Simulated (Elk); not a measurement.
# EuGa4: moments or none

Aim: find out whether EuGa4 carries moments when they start parallel, and what they gain.

Calculated with Elk 11.2.3 (patched build); PBE; all-electron APW+lo, Dirac cores, scalar-relativistic bands.

The experiments to compare with:

For EuGa4, BaAl4-type tetragonal (single crystal, spin-polarised phase, 2 K), “Weyl nodal ring states and Landau quantization with very large magnetoresistance in square-net magnet EuGa4” (2022, arxiv:2208.06407) gives, by isothermal magnetisation: moment (saturation moment per Eu, field along c above 7.4 T) 7 μB [field-induced spin-polarised phase above 7.4 T, not the zero-field antiferromagnetic …].

The database entry behind the starting cell differs from later determinations by our own check (about 0.5 % long), so it need not match the best structure at ambient conditions.

## Step 1: The starting structure

The structure is tetragonal, space group I4/mmm (No. 139). The conventional cell has a = 4.420 Å, b = 4.420 Å, c = 10.720 Å, α = 90.00°, β = 90.00°, γ = 90.00°. Nearest to Eu lie 16 Ga at 3.38 to 3.47 Å. Nearest to Ga lie 8 Ga at 2.61 to 3.13 Å and 4 Eu at 3.47 Å. Ga has 5 Ga at 2.57 to 2.61 Å and 4 Eu at 3.38 Å nearest. Farther neighbours are not listed.

## Step 2: Start 1: ferro +

Parallel moments need no larger cell; this start tests for a ferromagnetic state only.

The last three numbers of an atom's line are a seed field in its sphere. It points against the wanted moment and shrinks by the factor reducebf each loop.

elk.in reads:

```
tasks
  0

xctype
  20

reducebf
  0.6

epsengy
  1e-05

maxscl
  100

rgkmax
  7.0

nempty
  8

swidth
  0.003

lmaxi
  3

spinpol
  .true.

sppath
  './'

avec
  -4.17629473542 4.17629473542 10.12893202799
  4.17629473542 -4.17629473542 10.12893202799
  4.17629473542 4.17629473542 -10.12893202799

atoms
  2
  'Eu.in'
  1
  0.0000000000 0.0000000000 0.0000000000   0.000000 0.000000 -0.750000
  'Ga.in'
  4
  0.7500000000 0.2500000000 0.5000000000   0.000000 0.000000 0.000000
  0.2500000000 0.7500000000 0.5000000000   0.000000 0.000000 0.000000
  0.3800000000 0.3800000000 0.0000000000   0.000000 0.000000 0.000000
  0.6200000000 0.6200000000 0.0000000000   0.000000 0.000000 0.000000

ngridk
  8 8 8
```

Launch:

```
> OMP_NUM_THREADS=4 elk
```

Numbers of over 12 decimals in the logs are rounded to 6 here.

Output:

```text
Warning(init1): few empty states an atom for a second variation :    8.000000000
 they are its basis, with spin, DFT+U, afieldc (12 by default), in Hartree-Fock and RDMFT; 30 and more for pressures
Warning(gndstate): core states of species 2 leak from the muffin-tin :   0.7563117929E-03

--- INFO.OUT ---
┌─────────────────────────┐
│ Elk code version 11.2.3 │
└─────────────────────────┘

All units are atomic (Hartree, Bohr, etc.)

┌─────────────────────────────────────────────────┐
│ Ground-state run starting from atomic densities │
└─────────────────────────────────────────────────┘

Lattice vectors :
  -4.176294735       4.176294735       10.12893203
   4.176294735      -4.176294735       10.12893203
   4.176294735       4.176294735      -10.12893203

Reciprocal lattice vectors :
 -0.1889762680E-16  0.7522439992      0.3101603056
  0.7522439992     -0.1889762680E-16  0.3101603056
  0.7522439992      0.7522439992      0.1037574145E-17

Unit cell volume      :    706.6525484
Brillouin zone volume :   0.3510214659

Muffin-tin inner radius fraction :   0.1000000000E-01

Nuclei treated as point charges

Species : 1 (Eu)
 parameters loaded from : Eu.in
 name : europium
 nuclear charge    :   -63.00000000
 electronic charge :    63.00000000
 atomic mass :    277013.4259
 muffin-tin radius :    2.800000000
 number of radial points in muffin-tin :   1393
 inner part over the whole radius :   0.9899008687E-02
 number on inner part of muffin-tin    :    997
 approximate nuclear radius :   0.9548609764E-04
 number of mesh points to nuclear radius :    510
 atomic positions (lattice), magnetic fields (Cartesian) :
  1 :   0.00000000  0.00000000  0.00000000    0.00000000  0.00000000 -0.75000000

Species : 2 (Ga)
 parameters loaded from : Ga.in
 name : gallium
 nuclear charge    :   -31.00000000
 electronic charge :    31.00000000
 atomic mass :    127097.2539
 muffin-tin radius :    2.400000000
 number of radial points in muffin-tin :    993
 inner part over the whole radius :   0.9952882137E-02
 number on inner part of muffin-tin    :    702
 approximate nuclear radius :   0.7562051033E-04
 number of mesh points to nuclear radius :    339
 atomic positions (lattice), magnetic fields (Cartesian) :
  1 :  -0.25000000  0.25000000  0.50000000    0.00000000  0.00000000  0.00000000
  2 :   0.25000000 -0.25000000  0.50000000    0.00000000  0.00000000  0.00000000
  3 :   0.38000000  0.38000000  0.00000000    0.00000000  0.00000000  0.00000000
  4 :  -0.38000000 -0.38000000  0.00000000    0.00000000  0.00000000  0.00000000

Total number of atoms per unit cell :    5
Total muffin-tin volume :    323.5756657
 ratio of muffin-tin to unit cell volume :   0.4578992412

Spin treatment :
 spin-polarised
 global magnetic field (Cartesian) :    0.000000000       0.000000000       0.000000000
 collinear magnetisation in z-direction

Number of Bravais lattice symmetries :   16
Number of crystal symmetries         :   16
Crystal has inversion symmetry
Real symmetric eigensolver will be used

k-point grid :      8     8     8
k-point offset :    0.000000000       0.000000000       0.000000000
k-point set is reduced with full crystal symmetry group
Total number of k-points :       59

Muffin-tin radius times maximum |G+k| :    7.000000000
 using average radius
Maximum |G+k| for APW functions       :    2.822580645
Maximum (1/2)|G+k|²                   :    3.983480749
Maximum |G| for potential and density :    12.00000000
Constant for pseudocharge density :    8
 order of it for each species :   15  15
 order of it for pair densities of each species (exact exchange by exxq0 0: 15) :   12   9
Radial integration step length :    1

G-vector grid sizes :     45    45    45
Number of G-vectors :    20623

Maximum angular momentum used for
 APW functions            :    8
 outer part of muffin-tin :    6
 inner part of muffin-tin :    3

Total nuclear charge    :   -187.0000000
Total core charge       :    118.0000000
Total valence charge    :    69.00000000
Total excess charge     :    0.000000000
Total electronic charge :    187.0000000

Effective Wigner radius, rₛ :   0.9662553344

Number of empty states         :     40
Total number of valence states :    150
Total number of core states    :    118

Third-order local-orbitals added for an l without core states : T
Total number of local-orbitals :    110

Exchange-correlation functional :     20     0     0
 Perdew-Burke-Ernzerhof, Phys. Rev. Lett. 77, 3865 (1996)
 gradient requirement :    1
 generalised gradient approximation (GGA)

Smearing type :    3
 Fermi-Dirac
Smearing width :   0.3000000000E-02
Effective electronic temperature (K) :    947.3250744

Mixing type :    3
 Broyden mixing, J. Phys. A: Math. Gen. 17, L317 (1984)

Kohn-Sham potential initialised from atomic data

┌──────────────────────────────┐
│ Self-consistent loop started │
└──────────────────────────────┘

┌─────────────────┐
│ Loop number : 1 │
└─────────────────┘

Energies :
 Fermi                       :     0.193561
 sum of occupied eigenvalues :     -11152.079857796
 electron kinetic            :      19680.222957613
 core electron kinetic       :      19009.708156995
 Coulomb                     :     -37764.092475597
 Coulomb potential           :     -30245.079658361
 nuclear-nuclear             :     -2048.4715929868
 electron-nuclear            :     -41231.220219266
 Hartree                     :      5515.5993366554
 Madelung                    :     -22641.552646417
 xc potential                :     -586.91648331960
 xc effective B-field        :    -0.213178
 external B-field            :      0.000000
 exchange                    :     -532.84102713748
 correlation                 :     -9.592448
 electron entropic           :    -0.12599725955781E-01
 total energy                :     -18626.315593127
 (external B-field energy excluded from total)

Density of states at Fermi energy :    469.3998888
 (states/Hartree/unit cell)

Estimated indirect band gap :   0.7642926605E-04
 from k-point 5 to k-point 34
Estimated direct band gap   :   0.2857369083E-03
 at k-point 34

Charges :
 core                        :    118.0000000
 valence                     :    69.00000000
 interstitial                :    8.545004509
 muffin-tins (core leakage)
  species : 1 (Eu)
   atom 1                    :    58.52110003     (  0.1927697389E-04)
  species : 2 (Ga)
   atom 1                    :    29.93239874     (  0.7854534422E-03)
   atom 2                    :    29.93239874     (  0.7854534422E-03)
   atom 3                    :    30.03454899     (  0.7893528414E-03)
   atom 4                    :    30.03454899     (  0.7893528414E-03)
 total in muffin-tins        :    178.4549955
[...]
atom 1                    :    4.063768711
  species : 2 (Ga)
   atom 1                    :  -0.5064387985E-02
   atom 2                    :  -0.5064387985E-02
   atom 3                    :  -0.7091650761E-02
   atom 4                    :  -0.7091650761E-02
 total in muffin-tins        :    4.039456634
 total moment                :    4.263846449

┌─────────────────┐
│ Loop number : 2 │
└─────────────────┘

Energies :
 Fermi                       :     0.179155
 sum of occupied eigenvalues :     -11153.143554888
 electron kinetic            :      19695.824506986
 core electron kinetic       :      19007.429945333
 Coulomb                     :     -37782.870775400
 Coulomb potential           :     -30214.749818655
 nuclear-nuclear             :     -2048.4715929868
 electron-nuclear            :     -41299.269738926
 Hartree                     :      5564.8705565123
 Madelung                    :     -22675.495866073
 xc potential                :     -633.82326104589
 xc effective B-field        :    -0.340107
 external B-field            :      0.000000
 exchange                    :     -534.24070399371
 correlation                 :     -9.600108
 electron entropic           :    -0.10780730350771E-01
 total energy                :     -18630.897860781
 (external B-field energy excluded from total)

Density of states at Fermi energy :    379.2554211
 (states/Hartree/unit cell)

Estimated indirect band gap :   0.2044749576E-03
 from k-point 51 to k-point 44
Estimated direct band gap   :   0.3028707087E-03
 at k-point 6

Charges :
 core                        :    118.0000000
 valence                     :    69.00000000
 interstitial                :    8.029870769
 muffin-tins (core leakage)
  species : 1 (Eu)
   atom 1                    :    59.49439582     (  0.1882626140E-04)
  species : 2 (Ga)
   atom 1                    :    29.81781437     (  0.7853212419E-03)
   atom 2                    :    29.81781437     (  0.7853212419E-03)
   atom 3                    :    29.92005234     (  0.7892579630E-03)
   atom 4                    :    29.92005234     (  0.7892579630E-03)
 total in muffin-tins        :    178.9701292
 total calculated charge     :    186.9966080
 total charge                :    187.0000000
 error                       :   0.3392025483E-02

Moments :
 interstitial                :   0.2499396325
 muffin-tins
  species : 1 (Eu)
   atom 1                    :    5.142400936
  species : 2 (Ga)
   atom 1                    :  -0.1037972386E-02
   atom 2                    :  -0.1037972386E-02
   atom 3                    :  -0.9347593293E-03
   atom 4                    :  -0.9347593293E-03
 total in muffin-tins        :    5.138455472
 total moment                :    5.388395105

RMS change in Kohn-Sham potential (target) :    2.442482891     (  0.1000000000E-05)
Absolute change in total energy (target)   :    4.582267654     (  0.1000000000E-04)

[... loops 3 to 22 left out ...]

┌──────────────────┐
│ Loop number : 23 │
└──────────────────┘

Energies :
 Fermi                       :     0.239806
 sum of occupied eigenvalues :     -11140.770197898
 electron kinetic            :      19731.010565459
 core electron kinetic       :      19009.208812200
 Coulomb                     :     -37813.584773381
 Coulomb potential           :     -30159.552016783
 nuclear-nuclear             :     -2048.4715929868
 electron-nuclear            :     -41415.976629806
 Hartree                     :      5650.8634494124
 Madelung                    :     -22733.808764989
 xc potential                :     -711.63443665261
 xc effective B-field        :    -0.594310
 external B-field            :      0.000000
 exchange                    :     -536.84675669364
 correlation                 :     -9.614251
 electron entropic           :    -0.15936988164545E-02
 total energy                :     -18629.036809625
 (external B-field energy excluded from total)

Density of states at Fermi energy :    49.88839530
 (states/Hartree/unit cell)

Estimated indirect band gap :   0.3093858415E-03
 from k-point 30 to k-point 53
Estimated direct band gap   :   0.7007938618E-03
 at k-point 53

Charges :
 core                        :    118.0000000
 valence                     :    69.00000000
 interstitial                :    7.083538210
 muffin-tins (core leakage)
  species : 1 (Eu)
   atom 1                    :    61.06172586     (  0.1795466865E-04)
  species : 2 (Ga)
   atom 1                    :    29.68427157     (  0.7528465923E-03)
   atom 2                    :    29.68427157     (  0.7528465923E-03)
   atom 3                    :    29.74309639     (  0.7563117932E-03)
   atom 4                    :    29.74309639     (  0.7563117932E-03)
 total in muffin-tins        :    179.9164618
 total calculated charge     :    186.9967542
 total charge                :    187.0000000
 error                       :   0.3245794928E-02

Moments :
 interstitial                :   0.1852073475
 muffin-tins
  species : 1 (Eu)
   atom 1                    :    6.829998791
  species : 2 (Ga)
   atom 1                    :  -0.1493154308E-01
   atom 2                    :  -0.1493154308E-01
   atom 3                    :  -0.2243940484E-01
   atom 4                    :  -0.2243940484E-01
 total in muffin-tins        :    6.755256895
 total moment                :    6.940464242

RMS change in Kohn-Sham potential (target) :   0.2435280589E-07 (  0.1000000000E-05)
Absolute change in total energy (target)   :   0.6747886800E-05 (  0.1000000000E-04)

Convergence targets achieved

┌──────────────────┐
│ Loop number : 24 │
└──────────────────┘

Energies :
 Fermi                       :     0.239806
 sum of occupied eigenvalues :     -11140.770198293
 electron kinetic            :      19731.010563696
 core electron kinetic       :      19009.208812389
 Coulomb                     :     -37813.584771636
 Coulomb potential           :     -30159.552020383
 nuclear-nuclear             :     -2048.4715929868
 electron-nuclear            :     -41415.976622798
 Hartree                     :      5650.8634441488
 Madelung                    :     -22733.808761444
 xc potential                :     -711.63443180150
 xc effective B-field        :    -0.594310
 external B-field            :      0.000000
 exchange                    :     -536.84675653447
 correlation                 :     -9.614251
 electron entropic           :    -0.15936995986169E-02
 total energy                :     -18629.036809486
 (external B-field energy excluded from total)

Density of states at Fermi energy :    49.88840633
 (states/Hartree/unit cell)

Estimated indirect band gap :   0.3093592388E-03
 from k-point 30 to k-point 53
Estimated direct band gap   :   0.7007717585E-03
 at k-point 53

Charges :
 core                        :    118.0000000
 valence                     :    69.00000000
 interstitial                :    7.083538310
 muffin-tins (core leakage)
  species : 1 (Eu)
   atom 1                    :    61.06172573     (  0.1795466580E-04)
  species : 2 (Ga)
   atom 1                    :    29.68427160     (  0.7528465910E-03)
   atom 2                    :    29.68427160     (  0.7528465910E-03)
   atom 3                    :    29.74309639     (  0.7563117929E-03)
   atom 4                    :    29.74309639     (  0.7563117929E-03)
 total in muffin-tins        :    179.9164617
 total calculated charge     :    186.9967542
 total charge                :    187.0000000
 error                       :   0.3245794912E-02

Moments :
 interstitial                :   0.1852072835
 muffin-tins
  species : 1 (Eu)
   atom 1                    :    6.829998484
  species : 2 (Ga)
   atom 1                    :  -0.1493136449E-01
   atom 2                    :  -0.1493136449E-01
   atom 3                    :  -0.2243955829E-01
   atom 4                    :  -0.2243955829E-01
 total in muffin-tins        :    6.755256638
 total moment                :    6.940463922

┌──────────────────────────────┐
│ Self-consistent loop stopped │
└──────────────────────────────┘

Warning : core states of species 2 leak from the muffin-tin :   0.7563117929E-03

Wrote STATE.OUT
```

It took 7.7 min on 4 threads of Arm Neoverse V1, shared host; peak memory 0.61 GiB; 30 min of CPU time.

Spin moment in the muffin-tin sphere by atom:

| atom | spin moment in the muffin-tin sphere (μB) |
| --- | --- |
| Eu1 | 6.83 |
| Ga2 | -0.01 |
| Ga3 | -0.01 |
| Ga4 | -0.02 |
| Ga5 | -0.02 |

Numbers from this step:

```yaml
density_of_states_at_the_fermi_level: 1.833 states/eV/cell
moment_between_the_spheres: 0.1852 μB
magnetization: 6.940 μB
final_state: ferromagnetic
```

After 24 cycles the largest moment stands at 6.83 μB.

(Part 1 of 2 ends here.)

[Logs and program files are shortened in this print: banners, set-up blocks, solver, clock and traceback lines can be left out without a mark of their own.]

[Logs are printed without paths, hosts, clocks, repeated set-up lines and the standing remarks that a program may print on its own settings, such as how far it seeks lower states.]

[Hosts, paths, dates, database ids (printed as entryN), source tags and the programs' standing remarks are cut or masked in the printed files.]

[Where a cell is said to come from a database of computed structures, the database is the Materials Project.]
